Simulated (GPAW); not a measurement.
# N K-edge XANES of Co2N (Pnnm), part 2 of 3

What does one-electron theory with a core hole give for the N K edge of Co2N (Pnnm)?

GPAW 26.7.0; X-ray absorption from dipole matrix elements to empty bands, plane-wave PAW LDA.

So far. Step 2 (The field without a hole): The mesh shows no gap, so the system is treated as a metal and the core electron is put at the Fermi level (neutral cell).

## (4) Spectrum with XCH, N atom 5

The holes are 5.2 Å apart. In GPAW the data set carries the hole's charge, so charge=0 means a charged cell and charge=-1 a neutral one. The excited electron is kept in the cell, where it fills the lowest empty states and screens the hole. After the field has converged, empty bands are computed with the density fixed and the dipole matrix elements are summed.

The absorber has 2 Co at 1.88 Å and 4 Co at 1.94 Å (distorted octahedral, site symmetry 2/m).

xas.py

```python
import numpy as np
from ase import Atoms
from ase.parallel import parprint, paropen
from gpaw import GPAW, PW, FermiDirac, Mixer, MixerDif, setup_paths
from gpaw.test import gen
setup_paths.insert(0, '.')
gen('N', name='fch1s', xcname='LDA', corehole=(1, 0, 1), write_xml=True)
from gpaw.mpi import world
world.barrier()

atoms = Atoms('Co8N4',
    cell=[[-4.3443, 0, -2.8535],
     [4.3443, 0, -2.8535],
     [0, -4.6056, -2.8535]],
    scaled_positions=[[0.457, 0.218, 0.825],
     [0.957, 0.718, 0.825],
     [0.032, 0.293, 0.675],
     [0.532, 0.793, 0.675],
     [0.043, 0.282, 0.175],
     [0.543, 0.782, 0.175],
     [0.968, 0.707, 0.325],
     [0.468, 0.207, 0.325],
     [0.75, 0.25, 0.5],
     [0.25, 0.75, 0.5],
     [0, 0, 0],
     [0.5, 0.5, 0]],
    magmoms=[3.0, 3.0, -3.0, -3.0, 3.0, 3.0, -3.0, -3.0, 0.0, 0.0, 0.0, 0.0],
    pbc=True)
atoms.calc = calc = GPAW(legacy_gpaw=True, mode=PW(500, force_complex_dtype=True), xc='LDA', setups={8: 'fch1s'},
    kpts={'size': (4, 4, 4), 'gamma': True}, occupations=FermiDirac(0.1),
    charge=-1, mixer=MixerDif(0.05, 8, 50), maxiter=150,
    convergence={'density': 0.0001, 'eigenstates': 1e-6}, txt='scf.txt')
energy = atoms.get_potential_energy() + calc.get_reference_energy()
ef = calc.get_fermi_level()
out = dict(energy=energy, fermi=ef, forces=atoms.get_forces().tolist(), magmoms=atoms.get_magnetic_moments().tolist())
parprint(f'all-electron energy {energy:.4f} eV, Fermi level {ef:.4f} eV')
ev = np.array([[calc.get_eigenvalues(k, s) for k in range(len(calc.get_ibz_k_points()))] for s in range(calc.get_number_of_spins())])
out['homo'], out['lumo'], out['counts'] = ev[ev < ef].max(), ev[ev > ef].min(), sorted(set((ev < ef).sum((0, 2)).tolist()))
out['filled'] = (ev[:, 0] < ef).sum(1).tolist()

from ase.units import Ha
from gpaw.xas import dipole_matrix_elements
nb = int(calc.get_number_of_electrons() / 2) + 111
top, nb = nb, nb + 8 + nb // 12
nscf = calc.fixed_density(kpts={'size': (5, 5, 5), 'gamma': True}, nbands=nb,
    convergence={'bands': top, 'eigenstates': 5e-3}, maxiter=60, txt='nscf.txt')
cell = atoms.cell.array
ops = [cell.T @ U.T @ np.linalg.inv(cell.T) for U in nscf.wfs.kd.symmetry.op_scc]
E = np.arange(-6, 34, 0.1)
fwhm = np.interp(E, [4, 25], [0.9, 3.5])
Y, X, zero, highest = 0, 0, 1e9, 1e9
for spin in range(nscf.get_number_of_spins()):
    wfs = nscf.wfs
    mine = wfs.bd.get_slice()  # this rank's bands
    A = dipole_matrix_elements(wfs.setups[8])
    eps = np.zeros((wfs.kd.nibzkpts, nb))
    d = np.zeros((3, A.shape[1], wfs.kd.nibzkpts, nb), complex)
    for kpt in wfs.kpt_u:
        if kpt.s == spin and 8 in kpt.P_ani:
            eps[kpt.k, mine] = kpt.eps_n * Ha
            d[:, :, kpt.k, mine] = (kpt.weight * wfs.nspins / 2) ** 0.5 * np.inner(A, kpt.P_ani[8])
    world.sum(eps)
    world.sum(d)
    T = np.einsum('amkn,bmkn->abkn', d, d.conj()).real
    T = sum(np.einsum('ai,ijkn,bj->abkn', R, T, R) for R in ops) / len(ops)
    empty = eps > ef
    zero, highest = min(zero, eps[empty].min()), min(highest, eps[:, top - 1].min())
    lines = [(eps, T, empty)] if spin == 0 else lines + [(eps, T, empty)]
for eps, T, empty in lines:
    f = np.einsum('aakn->akn', T).reshape(3, -1)
    x = eps.ravel() - zero
    w = np.interp(x, E, fwhm) / 2.35482
    g = np.exp(-0.5 * ((E[:, None] - x) / w) ** 2) / (w * (2 * np.pi) ** 0.5)
    Y = Y + (f * empty.ravel()) @ g.T
    X = X + (f * ~empty.ravel()) @ g.T
out.update(E=E.round(2).tolist(), xas=Y.tolist(), xes=X.tolist(), zero=zero, valid=highest - zero, nk=len(eps), nb=nb)
for i in range(0, len(E), 10):
    parprint(f'{E[i]:7.2f}', *(f'{v:10.3e}' for v in Y[:, i]))
import json
with paropen('out.json', 'w') as f:
    json.dump(out, f)
```

Run with:

```
$ OMP_NUM_THREADS=1 mpirun -n 4 gpaw python xas.py
```

Numbers of over 12 decimals in the logs are rounded to 6 here.

Log:

```text
Input parameters:
  charge: -1
  convergence: {density: 0.0001,
                eigenstates: 1e-06}
  kpts: {gamma: True,
         size: (4, 4, 4)}
  maxiter: 150
  mixer: {backend: pulay,
          beta: 0.05,
          method: difference,
          nmaxold: 8,
          weight: 50}
  mode: {ecut: 500.0,
         force_complex_dtype: True,
         name: pw}
  occupations: {fixmagmom: False,
                name: fermi-dirac,
                width: 0.1}
  setups: {8: fch1s}

Initialize ...

[... PAW data sets ...]

Reference energy: -308172.891159  # eV

Spin-polarized calculation.
Initial magnetic moment: 0.000000

[... convergence settings ...]
Symmetries present (total): 2
  [... symmetry matrices ...]

64 k-points: 4 x 4 x 4 Monkhorst-Pack grid + [1/8,1/8,1/8]
24 k-points in the irreducible part of the Brillouin zone
       k-points in crystal coordinates                weights
   0:     0.00000000    0.00000000    0.00000000          1/64
   1:     0.00000000    0.00000000    0.25000000          2/64
   2:     0.00000000    0.00000000    0.50000000          1/64
   3:     0.25000000   -0.25000000   -0.25000000          2/64
   4:     0.25000000   -0.25000000    0.00000000          2/64
   5:     0.25000000   -0.25000000    0.25000000          2/64
   6:     0.25000000   -0.25000000    0.50000000          2/64
   7:     0.25000000    0.00000000   -0.25000000          4/64
   8:     0.25000000    0.00000000    0.00000000          4/64
   9:     0.25000000    0.00000000    0.25000000          4/64
          ...
  23:     0.50000000    0.50000000    0.50000000          1/64

Wave functions: Plane wave expansion
  Cutoff energy: 500.000 eV
  Number of coefficients (min, max): 2868, 2928
  Pulay-stress correction: 0.000000 eV/Ang^3 (de/decut=0.000000)
  Using FFTW library
  Wavefunction extrapolation:
    Improved wavefunction reuse through dual PAW basis

Occupation numbers: Fermi-Dirac:
  width: 0.1000  # eV

Eigensolver
   Davidson(niter=2)

Densities:
  Coarse grid: 28*28*28 grid
  Fine grid: 56*56*56 grid
  Total Charge: 0.000000

Density mixing:
  Method: difference
  Backend: pulay
  Linear mixing parameter: 0.05
  old densities: 8
  Width of damping distribution: 1.1
  Damping of long wavelength oscillations: 50

[... Hamiltonian set-up ...]
Number of atoms: 12
Number of atomic orbitals: 88
Number of bands in calculation: 60
Number of valence electrons: 93
Bands to converge: occupied

... initialized

Initializing position-dependent things.

Density initialized from atomic densities
Creating initial wave functions:
  60 bands from LCAO basis set

               N

                 Co
               N
           Co
               Co
                 Co
        N         N
          Coo
               Co

          Co

Atomic positions and initial magnetic moments

Positions:
   0 Co    -1.038288   -3.799620   -4.280250    ( 0.0000,  0.0000,  3.0000)
   1 Co    -1.038288   -3.799620   -7.133750    ( 0.0000,  0.0000,  3.0000)
   2 Co     1.133862   -3.108780   -2.853500    ( 0.0000,  0.0000, -3.0000)
   3 Co     1.133862   -3.108780   -5.707000    ( 0.0000,  0.0000, -3.0000)
   4 Co     1.038288   -0.805980   -1.426750    ( 0.0000,  0.0000,  3.0000)
   5 Co     1.038288   -0.805980   -4.280250    ( 0.0000,  0.0000,  3.0000)
   6 Co    -1.133862   -1.496820   -5.707000    ( 0.0000,  0.0000, -3.0000)
   7 Co    -1.133862   -1.496820   -2.853500    ( 0.0000,  0.0000, -3.0000)
   8 N     -2.172150   -2.302800   -4.280250    ( 0.0000,  0.0000,  0.0000)
   9 N      2.172150   -2.302800   -4.280250    ( 0.0000,  0.0000,  0.0000)
  10 N      0.000000    0.000000    0.000000    ( 0.0000,  0.0000,  0.0000)
  11 N      0.000000    0.000000   -2.853500    ( 0.0000,  0.0000,  0.0000)

Unit cell:
           periodic     x           y           z      points  spacing
[...]
8 N  ( 0.000000,  0.000000, -0.234708)
   9 N  ( 0.000000,  0.000000, -0.000890)
  10 N  ( 0.000000,  0.000000,  0.006508)
  11 N  ( 0.000000,  0.000000,  0.006508)

Energy contributions relative to reference atoms: (reference = -308172.891159)

Kinetic:       +108.117227
Potential:      -95.996394
External:        +0.000000
XC:            -143.245991
Entropy (-ST):   -0.431899
Local:           +0.286799
SIC:             +0.000000
--------------------------
Free energy:   -131.270258
Extrapolated:  -131.054308

Spin contamination: 0.662377 electrons
Showing only first 2 kpts
                      Up                     Down
 Kpt  Band  Eigenvalues  Occupancy  Eigenvalues  Occupancy
  0    44     10.32044    0.61290     10.01729    0.97043
  0    45     10.39148    0.43762     10.16903    0.87801
  0    46     10.39899    0.41923     10.17669    0.86956
  0    47     10.44082    0.32207     10.26935    0.72521

  1    44     10.08105    0.94550      9.87304    0.99285
  1    45     10.41072    0.39096     10.07264    0.94967
  1    46     10.46450    0.27268     10.27731    0.70907
  1    47     10.47831    0.24616     10.31866    0.61713

Fermi level: 10.36640

No gap
No difference between direct/indirect transitions

Forces in eV/Ang:
  0 Co    1.06880   -0.79344   -0.00000
  1 Co    0.40690   -0.04033   -0.00000
  2 Co   -0.34668   -0.52671   -0.66409
  3 Co   -0.34668   -0.52671    0.66409
  4 Co   -1.06880    0.79344   -0.00000
  5 Co   -0.40690    0.04033   -0.00000
  6 Co    0.34668    0.52671   -0.66409
  7 Co    0.34668    0.52671    0.66409
  8 N     0.00000    0.00000    0.00000
  9 N     0.00000    0.00000   -0.00000
 10 N     0.00000    0.00000   -0.07207
 11 N     0.00000    0.00000    0.07207
Scalar-relativistic atomic LDA calculation for N (Nitrogen, Z=7)
Core hole in 1s state (1s occupation: 1.0)
300 radial gridpoints.
|------------------------------------------------|
|------------------------------------------------|
[... the atom generator's iteration count ...]

Energy contributions:
-------------------------
Kinetic:      +38.530757
XC:            -4.452581
Potential:    -72.816894
-------------------------
Total:        -38.738717

state      eigenvalue         ekin         rmax
-----------------------------------------------
1s^1.0 :   -16.643762    23.347388        0.145
2s^2.0 :    -1.332146     3.154276        0.915
2p^3.0 :    -0.925852     2.958273        0.782
-----------------------------------------------
(units: Bohr and Hartree)

Generating PAW setup
Kinetic energy of the core from tauc = 23.362075
Cutoffs:
rc(s)=1.140
rc(p)=1.000
rc(d)=1.090
rc(vbar)=1.120
rc(comp)=1.090
rc(nct)=1.140

Kinetic energy of the core states: 23.347388
Charge: 1.0
Core electrons: 1.0
Valence electrons: 5.0
Pseudo-core charge: 0.003881
Shape function alpha=8.417
Pseudo-electron charge 4.904142
state    eigenvalue         norm
--------------------------------
2s(2) :    -1.332146     1.098259
*s    :    -0.332146
2p(3) :    -0.925852     0.901248
*p    :     0.074148
*d    :     0.000000
--------------------------------

Diagonalizing with gridspacing h=0.050

state   all-electron     PAW
-------------------------------
2s:      -1.332146    -1.333594
2p:      -0.925852    -0.929974
*d:                   -0.063788
*f:                   -0.013854
-------------------------------
<dir> UserWarning: Initial realspace grid (27,27,28) inconsistent with symmetries.
  warnings.warn(
<dir> UserWarning: Using symmetrized grid: (28,28,28).

  warnings.warn('Using symmetrized grid: ({},{},{}).\n'.format(*N_c))
<dir> UserWarning: Initial realspace grid (27,27,28) inconsistent with symmetries.
  warnings.warn(
<dir> UserWarning: Initial realspace grid (27,27,28) inconsistent with symmetries.
  warnings.warn(
<dir> UserWarning: Using symmetrized grid: (28,28,28).

  warnings.warn('Using symmetrized grid: ({},{},{}).\n'.format(*N_c))
<dir> UserWarning: Using symmetrized grid: (28,28,28).

  warnings.warn('Using symmetrized grid: ({},{},{}).\n'.format(*N_c))
<dir> UserWarning: Initial realspace grid (27,27,28) inconsistent with symmetries.
  warnings.warn(
<dir> UserWarning: Using symmetrized grid: (28,28,28).

  warnings.warn('Using symmetrized grid: ({},{},{}).\n'.format(*N_c))
all-electron energy -308303.9455 eV, Fermi level 10.3664 eV
  -6.00  1.360e-58  7.389e-59  5.912e-59
  -5.00  3.424e-42  1.959e-42  1.549e-42
  -4.00  9.598e-29  5.795e-29  4.491e-29
  -3.00  3.072e-18  1.958e-18  1.477e-18
  -2.00  1.176e-10  7.879e-11  5.792e-11
  -1.00  6.041e-06  4.187e-06  3.115e-06
  -0.00  6.602e-04  4.661e-04  4.269e-04
[...]
31.00  1.388e-04  9.748e-05  2.058e-04
  32.00  1.195e-04  9.724e-05  1.889e-04
  33.00  1.054e-04  1.133e-04  1.741e-04
[key lines of the parts left out:]
Converged after 26 iterations.
Dipole moment: (-0.111848, -0.000000, -0.003836) |e|*Ang
```

Wall time 6.5 min (4 MPI ranks of Intel Xeon Platinum 8259CL at 2.50GHz (Skylake/Cascade Lake), shared host); peak memory 0.71 GiB; 26 min of CPU time.

The N K spectrum, N atom 5, excited-electron core hole (neutral cell) (energy from the lowest empty level; intensity scaled to a mean of 1 over the first 20 eV; polarised curves are means over the symmetry-equivalent atoms):

```csv
E (eV),isotropic,ε ∥ x,ε ∥ y,ε ∥ z
-2.0,0.00,0.00,0.00,0.00
-1.0,0.02,0.02,0.02,0.01
0.0,1.96,2.50,1.76,1.62
1.0,3.15,2.88,2.99,3.58
2.0,0.48,0.18,0.28,0.98
3.0,0.78,0.92,0.84,0.59
4.0,1.23,1.62,1.64,0.42
5.0,0.59,0.66,0.82,0.29
6.0,0.75,0.70,0.82,0.73
7.0,1.27,1.05,1.35,1.41
8.0,1.22,0.80,1.16,1.70
9.0,0.97,1.10,0.78,1.03
10.0,0.77,1.08,0.54,0.70
11.0,0.62,0.72,0.46,0.69
12.0,0.65,0.69,0.47,0.79
13.0,0.81,0.77,0.59,1.05
14.0,0.90,0.75,0.77,1.19
15.0,0.99,0.77,0.94,1.25
16.0,0.96,0.77,0.89,1.21
17.0,0.77,0.66,0.74,0.89
18.0,0.67,0.56,0.85,0.60
19.0,0.71,0.54,1.12,0.47
20.0,0.75,0.64,1.19,0.41
21.0,0.67,0.76,0.93,0.32
22.0,0.53,0.78,0.58,0.24
23.0,0.43,0.71,0.36,0.22
24.0,0.41,0.65,0.33,0.25
25.0,0.45,0.62,0.41,0.32
26.0,0.54,0.64,0.55,0.43
27.0,0.64,0.71,0.65,0.56
28.0,0.69,0.75,0.65,0.68
29.0,0.68,0.71,0.56,0.78
30.0,0.62,0.62,0.44,0.81
31.0,0.56,0.53,0.37,0.78
32.0,0.51,0.45,0.37,0.72
```

Main maxima below 24 eV (height): 0.6 eV (3.77), 3.9 eV (1.23), 7.3 eV (1.29), 15.4 eV (1.00) and 19.9 eV (0.75). A K edge sees empty p states; the first features are N p mixed into the empty d states of the Co neighbours, and the broad ones above probably into the cations' higher empty bands.

The total-energy difference is 395.14 eV. The functional leaves an error in such absolute values: in the free atom LDA prices this hole 3.5 eV below PBE (computed apart), and PBE is itself good to a few eV.

## (5) Reference energy of the cell

The cell and mesh change for the next run, so it gets a reference energy of its own.

scf.py

```python
import numpy as np
from ase import Atoms
from ase.parallel import parprint, paropen
from gpaw import GPAW, PW, FermiDirac, Mixer, MixerDif, setup_paths
from gpaw.test import gen
setup_paths.insert(0, '.')
gen('N', name='nch1s', xcname='LDA', corehole=(1, 0, 0), write_xml=True)
from gpaw.mpi import world
world.barrier()

atoms = Atoms('Co4N2',
    cell=[[0, 0, 2.8535],
     [4.3443, 0, 0],
     [0, 4.6056, 0]],
    scaled_positions=[[0.5, 0.761, 0.175],
     [0, 0.261, 0.325],
     [0.5, 0.239, 0.825],
     [0, 0.739, 0.675],
     [0.5, 0.5, 0.5],
     [0, 0, 0]],
    magmoms=[3.0, -3.0, 3.0, -3.0, 0.0, 0.0],
    pbc=True)
atoms.calc = calc = GPAW(legacy_gpaw=True, mode=PW(500, force_complex_dtype=True), xc='LDA', setups={4: 'nch1s'},
    kpts={'size': (6, 4, 4), 'gamma': True}, occupations=FermiDirac(0.1),
    charge=0, mixer=MixerDif(0.05, 8, 50), maxiter=150,
    convergence={'density': 0.0001, 'eigenstates': 1e-6}, txt='scf.txt')
energy = atoms.get_potential_energy() + calc.get_reference_energy()
ef = calc.get_fermi_level()
out = dict(energy=energy, fermi=ef, forces=atoms.get_forces().tolist(), magmoms=atoms.get_magnetic_moments().tolist())
parprint(f'all-electron energy {energy:.4f} eV, Fermi level {ef:.4f} eV')
ev = np.array([[calc.get_eigenvalues(k, s) for k in range(len(calc.get_ibz_k_points()))] for s in range(calc.get_number_of_spins())])
out['homo'], out['lumo'], out['counts'] = ev[ev < ef].max(), ev[ev > ef].min(), sorted(set((ev < ef).sum((0, 2)).tolist()))
out['filled'] = (ev[:, 0] < ef).sum(1).tolist()
import json
with paropen('out.json', 'w') as f:
    json.dump(out, f)
```

Run with:

```
$ OMP_NUM_THREADS=1 mpirun -n 4 gpaw python scf.py
```

Log:

```text
Input parameters:
  convergence: {density: 0.0001,
                eigenstates: 1e-06}
  kpts: {gamma: True,
         size: (6, 4, 4)}
  maxiter: 150
  mixer: {backend: pulay,
          beta: 0.05,
          method: difference,
          nmaxold: 8,
          weight: 50}
  mode: {ecut: 500.0,
         force_complex_dtype: True,
         name: pw}
  occupations: {fixmagmom: False,
                name: fermi-dirac,
[...]
2s(2) :    -0.676924     1.071713
*s    :     0.323076
2p(3) :    -0.265967     0.952074
*p    :     0.734033
*d    :     0.000000
--------------------------------

Diagonalizing with gridspacing h=0.050

state   all-electron     PAW
-------------------------------
2s:      -0.676924    -0.677975
2p:      -0.265967    -0.268121
*d:                    0.048644
*f:                    0.076426
-------------------------------
all-electron energy -154349.5468 eV, Fermi level 10.2874 eV
[key lines of the parts left out:]
Converged after 17 iterations.
Dipole moment: (-0.000000, 0.000000, -0.000000) |e|*Ang
Free energy:    -54.828448
Fermi level: 10.28742
```

The job ended after 28 s (4 MPI ranks; peak memory 0.26 GiB).

[end of part 2 of 3]

[Banner, clock and machine lines of the logs are left out without a mark of their own.]

[Logs are printed without paths, hosts, clocks, repeated set-up lines and the standing remarks that a program may print on its own settings, such as how far it seeks lower states.]

[Hosts, paths, dates, database ids (printed as entryN), source tags and the programs' standing remarks are cut or masked in the printed files.]

[Lists of maxima count a maximum above −3 eV only where it reaches 4 % of the highest in the window and stands out from its surroundings by 2 % of it (1.5 % where it reaches 55 %); shoulders and weaker maxima are passed over, and of the rest the first, up to two pre-edge ones and the few strongest are named.]
